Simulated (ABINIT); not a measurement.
**SnS2 (Berndtite-2T): G0W0 with ABINIT, start to end**

Aim: the G0W0 gap of SnS2 (Berndtite-2T) on PBE with spin-orbit coupling, step by step.

Main program and level: ABINIT 10.8.3; PBE and many-body steps on it, plane waves.

This is a report of a sequence of runs, with most program output left out.

The database entry behind the starting cell differs from later determinations by our own check (c about 0.5 % short), so it need not match the best structure at ambient conditions.

## Step 1: Set-up

The structure is trigonal, space group P-3m1 (No. 164). The conventional cell has a = 3.639 Å, b = 3.639 Å, c = 5.868 Å, α = 90.00°, β = 90.00°, γ = 120.00°. Nearest to Sn lie 6 S at 2.56 Å. Nearest to S lie 3 Sn at 2.56 Å. Farther neighbours and most contacts between anions are not listed.

The cell and positions come from the Crystallography Open Database and are kept as given unless a step says otherwise.

## Step 2: Ground state

This step: ABINIT 10.8.3; DFT, PBE with spin-orbit coupling, plane waves, norm-conserving pseudopotentials.

The ground-state density comes first.

run.abi reads:

```
acell 3*1.0 Angstrom
rprim 
  3.639000000016 -0.000000000004 0.000000000000
  -1.819500000005 3.151466444388 0.000000000000
  0.000000000000 0.000000000000 5.868000000000
ntypat 2
znucl 50 16
natom 3
typat 1 2 2
xred 
  0.000000000000 0.000000000000 0.000000000000
  0.333333333333 0.666666666667 0.250000000000
  0.666666666667 0.333333333333 0.750000000000
pp_dirpath "pseudos"
pseudos "Sn.upf, S.upf"
ecut 38
nspinor 2
ngkpt 6 6 4
nshiftk 1
shiftk 0 0 0
kptopt 1
chksymbreak 0
nband 44
occopt 1
tolvrs 1e-10
nstep 60
prtwf 0
optforces 0
optstress 0
indata_prefix "in"
outdata_prefix "out"
tmpdata_prefix "tmp"
```

The run is started by

```bash
$ OMP_NUM_THREADS=1 mpirun -n 8 abinit run.abi > log
```

Elapsed: 51 s, on 8 MPI ranks of AMD EPYC 9B45 (Zen 5), shared host; peak memory 0.92 GiB.

This step gave:

```
total energy               : -6629.9142 eV
gap                        : 1.459 eV
k of the valence top       : 0, 0, 0
k of the conduction bottom : 0.5, 0, 0.25
least direct gap           : 1.949 eV
```

The gap is indirect, with the least direct gap 0.49 eV higher.

## Step 3: Bands along the symmetry lines

Levels along a band path, at the cheap level, show where the edges lie and whether the meshes to come will hold them.

run.abi reads:

```
acell 3*1.0 Angstrom
rprim 
  3.639000000016 -0.000000000004 0.000000000000
  -1.819500000005 3.151466444388 0.000000000000
  0.000000000000 0.000000000000 5.868000000000
ntypat 2
znucl 50 16
natom 3
typat 1 2 2
xred 
  0.000000000000 0.000000000000 0.000000000000
  0.333333333333 0.666666666667 0.250000000000
  0.666666666667 0.333333333333 0.750000000000
pp_dirpath "pseudos"
pseudos "Sn.upf, S.upf"
ecut 38
nspinor 2
iscf -2
irdden 1
kptopt 0
nkpt 39
kpt 
  0.00000000 0.00000000 0.00000000
  0.12500000 0.00000000 0.00000000
  0.25000000 0.00000000 0.00000000
  0.37500000 0.00000000 0.00000000
  0.50000000 0.00000000 0.00000000
  0.45833333 0.08333333 0.00000000
  0.41666666 0.16666666 0.00000000
  0.37500000 0.25000000 0.00000000
  0.33333333 0.33333333 0.00000000
  0.25000000 0.25000000 0.00000000
  0.16666666 0.16666666 0.00000000
  0.08333333 0.08333333 0.00000000
  0.00000000 0.00000000 0.00000000
  0.00000000 0.00000000 0.12500000
  0.00000000 0.00000000 0.25000000
  0.00000000 0.00000000 0.37500000
  0.00000000 0.00000000 0.50000000
  0.12500000 0.00000000 0.50000000
  0.25000000 0.00000000 0.50000000
  0.37500000 0.00000000 0.50000000
  0.50000000 0.00000000 0.50000000
  0.45833333 0.08333333 0.50000000
  0.41666666 0.16666666 0.50000000
  0.37500000 0.25000000 0.50000000
  0.33333333 0.33333333 0.50000000
  0.25000000 0.25000000 0.50000000
  0.16666666 0.16666666 0.50000000
  0.08333333 0.08333333 0.50000000
  0.00000000 0.00000000 0.50000000
  0.50000000 0.00000000 0.50000000
  0.50000000 0.00000000 0.37500000
  0.50000000 0.00000000 0.25000000
  0.50000000 0.00000000 0.12500000
  0.50000000 0.00000000 0.00000000
  0.33333333 0.33333333 0.50000000
  0.33333333 0.33333333 0.37500000
  0.33333333 0.33333333 0.25000000
  0.33333333 0.33333333 0.12500000
  0.33333333 0.33333333 0.00000000
istwfk *1
nband 50
nbdbuf 6
tolwfr 1e-08
nstep 40
prtwf 0
prtvol 0
indata_prefix "in"
outdata_prefix "out"
tmpdata_prefix "tmp"
```

Wall time 39 s (8 MPI ranks); peak memory 0.93 GiB.

Numbers from this step:

- gap: 1.437 eV
- k of the valence top: 0.0833, 0.0833, 0
- k of the conduction bottom: 0.5, 0, 0.375
- least direct gap: 1.949 eV

The gap is 1.437 eV, −0.023 eV from the run before at this level.

Electronic bands along the path, in eV, zero at the top of the highest filled band:

| point | band 31 | band 32 | band 33 | band 34 | band 35 | band 36 | band 37 | band 38 |
| --- | --- | --- | --- | --- | --- | --- | --- | --- |
| Γ | -0.37 | -0.37 | 0.00 | 0.00 | 1.96 | 1.96 | 3.61 | 3.61 |
| halfway | -0.22 | -0.22 | -0.16 | -0.16 | 2.61 | 2.61 | 4.67 | 4.67 |
| M | -1.06 | -1.06 | -0.32 | -0.32 | 1.71 | 1.71 | 4.45 | 4.45 |
| halfway | -1.21 | -1.21 | -1.11 | -1.11 | 2.10 | 2.10 | 5.75 | 5.75 |
| K | -1.44 | -1.44 | -1.44 | -1.44 | 2.03 | 2.03 | 6.84 | 6.84 |
| halfway | -1.19 | -1.19 | -0.17 | -0.17 | 2.79 | 2.79 | 5.57 | 5.57 |
| Γ | -0.37 | -0.37 | 0.00 | 0.00 | 1.96 | 1.96 | 3.61 | 3.61 |
| halfway | -0.34 | -0.34 | -0.29 | -0.29 | 2.65 | 2.65 | 3.65 | 3.65 |
| A | -0.28 | -0.28 | -0.23 | -0.23 | 3.12 | 3.12 | 3.68 | 3.68 |
| halfway | -1.34 | -1.34 | -0.42 | -0.42 | 2.35 | 2.35 | 5.11 | 5.11 |
| L | -0.77 | -0.77 | -0.67 | -0.67 | 1.49 | 1.49 | 4.67 | 4.67 |
| halfway | -0.59 | -0.59 | -0.41 | -0.41 | 2.37 | 2.37 | 5.17 | 5.17 |
| H | -0.38 | -0.38 | -0.36 | -0.36 | 3.07 | 3.07 | 5.24 | 5.24 |
| halfway | -0.88 | -0.88 | -0.78 | -0.78 | 2.77 | 2.77 | 5.31 | 5.31 |
| A | -0.28 | -0.28 | -0.23 | -0.23 | 3.12 | 3.12 | 3.68 | 3.68 |
| jump to L | -0.77 | -0.77 | -0.67 | -0.67 | 1.49 | 1.49 | 4.67 | 4.67 |
| halfway | -0.75 | -0.75 | -0.49 | -0.49 | 1.46 | 1.46 | 4.55 | 4.55 |
| M | -1.06 | -1.06 | -0.32 | -0.32 | 1.71 | 1.71 | 4.45 | 4.45 |
| jump to H | -0.38 | -0.38 | -0.36 | -0.36 | 3.07 | 3.07 | 5.24 | 5.24 |
| halfway | -0.90 | -0.90 | -0.89 | -0.89 | 2.52 | 2.52 | 5.98 | 5.98 |
| K | -1.44 | -1.44 | -1.44 | -1.44 | 2.03 | 2.03 | 6.84 | 6.84 |

## Step 4: Empty states on the mesh, 3×3×2 mesh, 322 bands

The sums over transitions need many empty states on a uniform mesh; this step solves for them.

run.abi reads:

```
acell 3*1.0 Angstrom
rprim 
  3.639000000016 -0.000000000004 0.000000000000
  -1.819500000005 3.151466444388 0.000000000000
  0.000000000000 0.000000000000 5.868000000000
ntypat 2
znucl 50 16
natom 3
typat 1 2 2
xred 
  0.000000000000 0.000000000000 0.000000000000
  0.333333333333 0.666666666667 0.250000000000
  0.666666666667 0.333333333333 0.750000000000
pp_dirpath "pseudos"
pseudos "Sn.upf, S.upf"
ecut 38
nspinor 2
ngkpt 3 3 2
nshiftk 1
shiftk 0 0 0
kptopt 1
chksymbreak 0
iscf -2
irdden 1
istwfk *1
nband 322
nbdbuf 28
tolwfr 1e-09
nstep 60
prtvol 0
indata_prefix "in"
outdata_prefix "out"
tmpdata_prefix "tmp"
```

The run is started by

```bash
$ OMP_NUM_THREADS=1 mpirun -n 6 abinit run.abi > log
```

Wall time 2.9 min (6 MPI ranks); peak memory 0.76 GiB; 17 min of CPU time.

This step gave:

- gap: 1.900 eV
- k of the valence top: 0, 0, 0
- k of the conduction bottom: 0.3333, 0, 0.5
- least direct gap: 1.966 eV
- k points computed: 6
- lowest point of the top converged band, above the valence top: 80.1062 eV

On this mesh the gap is 1.900 eV. The earlier step found 1.459 eV, so this mesh misses an edge.

## Step 5: Screening, 3×3×2 mesh, 294 bands, screening to 149.7 eV

The RPA dielectric matrix is built and inverted for each q.

This step: RPA screening on PBE with spin-orbit coupling, plane waves, norm-conserving pseudopotentials.

Edit run.abi of step 4 so:

```diff
@@ -22,10 +22,11 @@
 chksymbreak 0
-iscf -2
-irdden 1
 istwfk *1
-nband 322
-nbdbuf 28
-tolwfr 1e-09
-nstep 60
-prtvol 0
+occopt 1
+irdwfk 1
+optdriver 3
+nband 294
+ecuteps 5.5
+inclvkb 0
+awtr 1
+symchi 1
 indata_prefix "in"
```

The run is started by

```bash
$ OMP_NUM_THREADS=1 mpirun -n 8 abinit run.abi > log
```

Elapsed: 42 s, on 8 MPI ranks; peak memory 3.6 GiB.

Numbers from this step:

```yaml
eps_infinity_with_local_fields_on_this_mesh_along_the_program_s_q_direction: 12.30
the_same_without_local_fields: 14.45
plasma_frequency: 26.39 eV
plane_waves_in_the_screening_matrix: 287
```

Local fields lower ε∞ by 15 %. On a Γ-centred mesh this coarse the value itself is usually too large, while a short band sum pulls it down.

## Step 6: Self-energy, 3×3×2 mesh, 294 bands, screening to 149.7 eV

The self-energy is evaluated for the states that the input lists, and the levels follow from it, in one-shot runs by the linearised quasiparticle equation.

This step: G0W0 on PBE with spin-orbit coupling, plane waves, norm-conserving pseudopotentials.

Edit run.abi of step 5 so:

```diff
@@ -25,8 +25,17 @@
 irdwfk 1
-optdriver 3
+optdriver 4
 nband 294
+gwcalctyp 0
+ecutsigx 38
+symsigma 0
+nkptgw 2
+kptgw 
+  0.0000000000 0.0000000000 0.0000000000
+  0.3333333333 0.0000000000 0.5000000000
+bdgw 
+  31 38
+  31 38
 ecuteps 5.5
-inclvkb 0
-awtr 1
-symchi 1
+irdscr 1
+ppmodel 1
 indata_prefix "in"
```

It took 58 s on 8 MPI ranks; peak memory 2.7 GiB.

This step gave:

```yaml
g0w0_gap_on_the_points_computed: 2.786 eV
starting_gap_on_the_mesh: 1.900 eV
k_of_the_valence_top: 0, 0, 0
k_of_the_conduction_bottom: 0.3333, 0, 0.5
z_at_the_valence_top: 0.775
z_at_the_conduction_bottom: 0.799
least_direct_g0w0_gap_on_the_computed_points: 2.874 eV
```

The gap on the mesh goes from 1.90 eV to 2.79 eV, a correction of +0.89 eV. The start differs from the 1.46 eV found before because the two sample other k points.

Limits: finite bands, cutoff and mesh; screening head approximate; coarse k mesh. v1 is the top filled band, c1 the lowest empty one. The levels before and after the correction (eV, zero at the valence-band top of each column):

|  | conduction bottom | valence top |
| --- | --- | --- |
| Kohn-Sham | 1.90 | 0.00 |
| G0W0 | 2.79 | 0.00 |

|  | level | energy (eV) |
| --- | --- | --- |
| Kohn-Sham | Γ v3 | -0.370 |
| Kohn-Sham | Γ v2-v1 | 0.000 |
| Kohn-Sham | Γ c1-c2 | 1.966 |
| Kohn-Sham | Γ c3 | 3.614 |
| Kohn-Sham | (0.333 0 0.5) v3 | -1.077 |
| Kohn-Sham | (0.333 0 0.5) v2-v1 | -0.547 |
| Kohn-Sham | (0.333 0 0.5) c1-c2 | 1.900 |
| Kohn-Sham | (0.333 0 0.5) c3 | 4.954 |
| G0W0 | Γ v3 | -0.340 |
| G0W0 | Γ v2-v1 | 0.000 |
| G0W0 | Γ c1-c2 | 2.874 |
| G0W0 | Γ c3 | 4.448 |
| G0W0 | (0.333 0 0.5) v3 | -1.145 |
| G0W0 | (0.333 0 0.5) v2-v1 | -0.545 |
| G0W0 | (0.333 0 0.5) c1-c2 | 2.786 |
| G0W0 | (0.333 0 0.5) c3 | 5.762 |

## Step 7: Where the time went

Times are wall times on the hardware named with each run, good to a factor of about two.

| step | time | share | memory (GiB) |
| --- | --- | --- | --- |
| ground state | 51 s | 14 % | 0.92 |
| bands along the symmetry lines | 39 s | 11 % | 0.93 |
| empty states on the mesh | 2.9 min | 48 % | 0.76 |
| screening | 42 s | 12 % | 3.6 |
| self-energy | 58 s | 16 % | 2.7 |

## Step 8: Summary of results

| Property | Result |
| --- | --- |
| PBE gap | 1.44 eV, indirect |
| G0W0 gap on the mesh | 2.79 eV |
| G0W0 gap over the zone (rigid shift) | 2.32 eV |
| GW settings | 3×3×2 mesh, 294 bands, screening to 149.7 eV, Godby-Needs plasmon pole |
| known limits | not at the basis limit; screening head approximate; coarse k mesh |

In words: G0W0 moves the gap on the mesh from 1.90 eV to 2.79 eV (+0.89 eV), with Z of 0.78 and 0.80 at the edges. The mesh misses the band edges by 0.46 eV in all; a rigid shift gives 2.32 eV for the zone. Local fields lower the RPA ε∞ on this mesh from 14.45 to 12.30; a Γ-centred mesh this coarse tends to raise both, most where the direct gap is narrow, while a short band sum lowers them. Only 2 of the mesh's irreducible points were corrected, so a valley elsewhere could overtake. The dearest step here is «empty states on the mesh». Bands and cutoff are finite, so the gap is not at the basis limit. The miss can reach some tenths of an eV and take either sign; the mesh is an error of its own. In the G0W0 run levels were corrected at 2 k points alone, so a gap called «on the mesh» is the least over those, and an edge elsewhere would be missed. A denser mesh or path gives a starting gap of 1.44 eV: the GW mesh misses a band edge, so its gaps are not the fundamental one. The 3×3×2 mesh is coarse for this cell, which bears on the long-range parts of exchange and screening. The long-wavelength limit of the screening leaves out the non-local commutator, which shifts ε∞.

[Paths, hosts, dates, memory and timing lines, banners, echoed tables and standing remarks are left out of the program output.]

[Logs are printed without paths, hosts, clocks, repeated set-up lines and the standing remarks that a program may print on its own settings, such as how far it seeks lower states.]

[Runs of the session that timed out or met a known fault of the program may be left out.]

[Hosts, paths, dates, database ids (printed as entryN), source tags and the programs' standing remarks are cut or masked in the printed files.]

[G0W0 gaps are taken among the corrected bands and points alone; a level outside them can change the order at an edge.]

[Where the unnamed code stands beside ABINIT at settings called matched, ABINIT's density can come from a denser mesh and the files from another edition; pairs whose starting gaps differed by over 0.03 eV were left out, so agreement reads better than it is.]
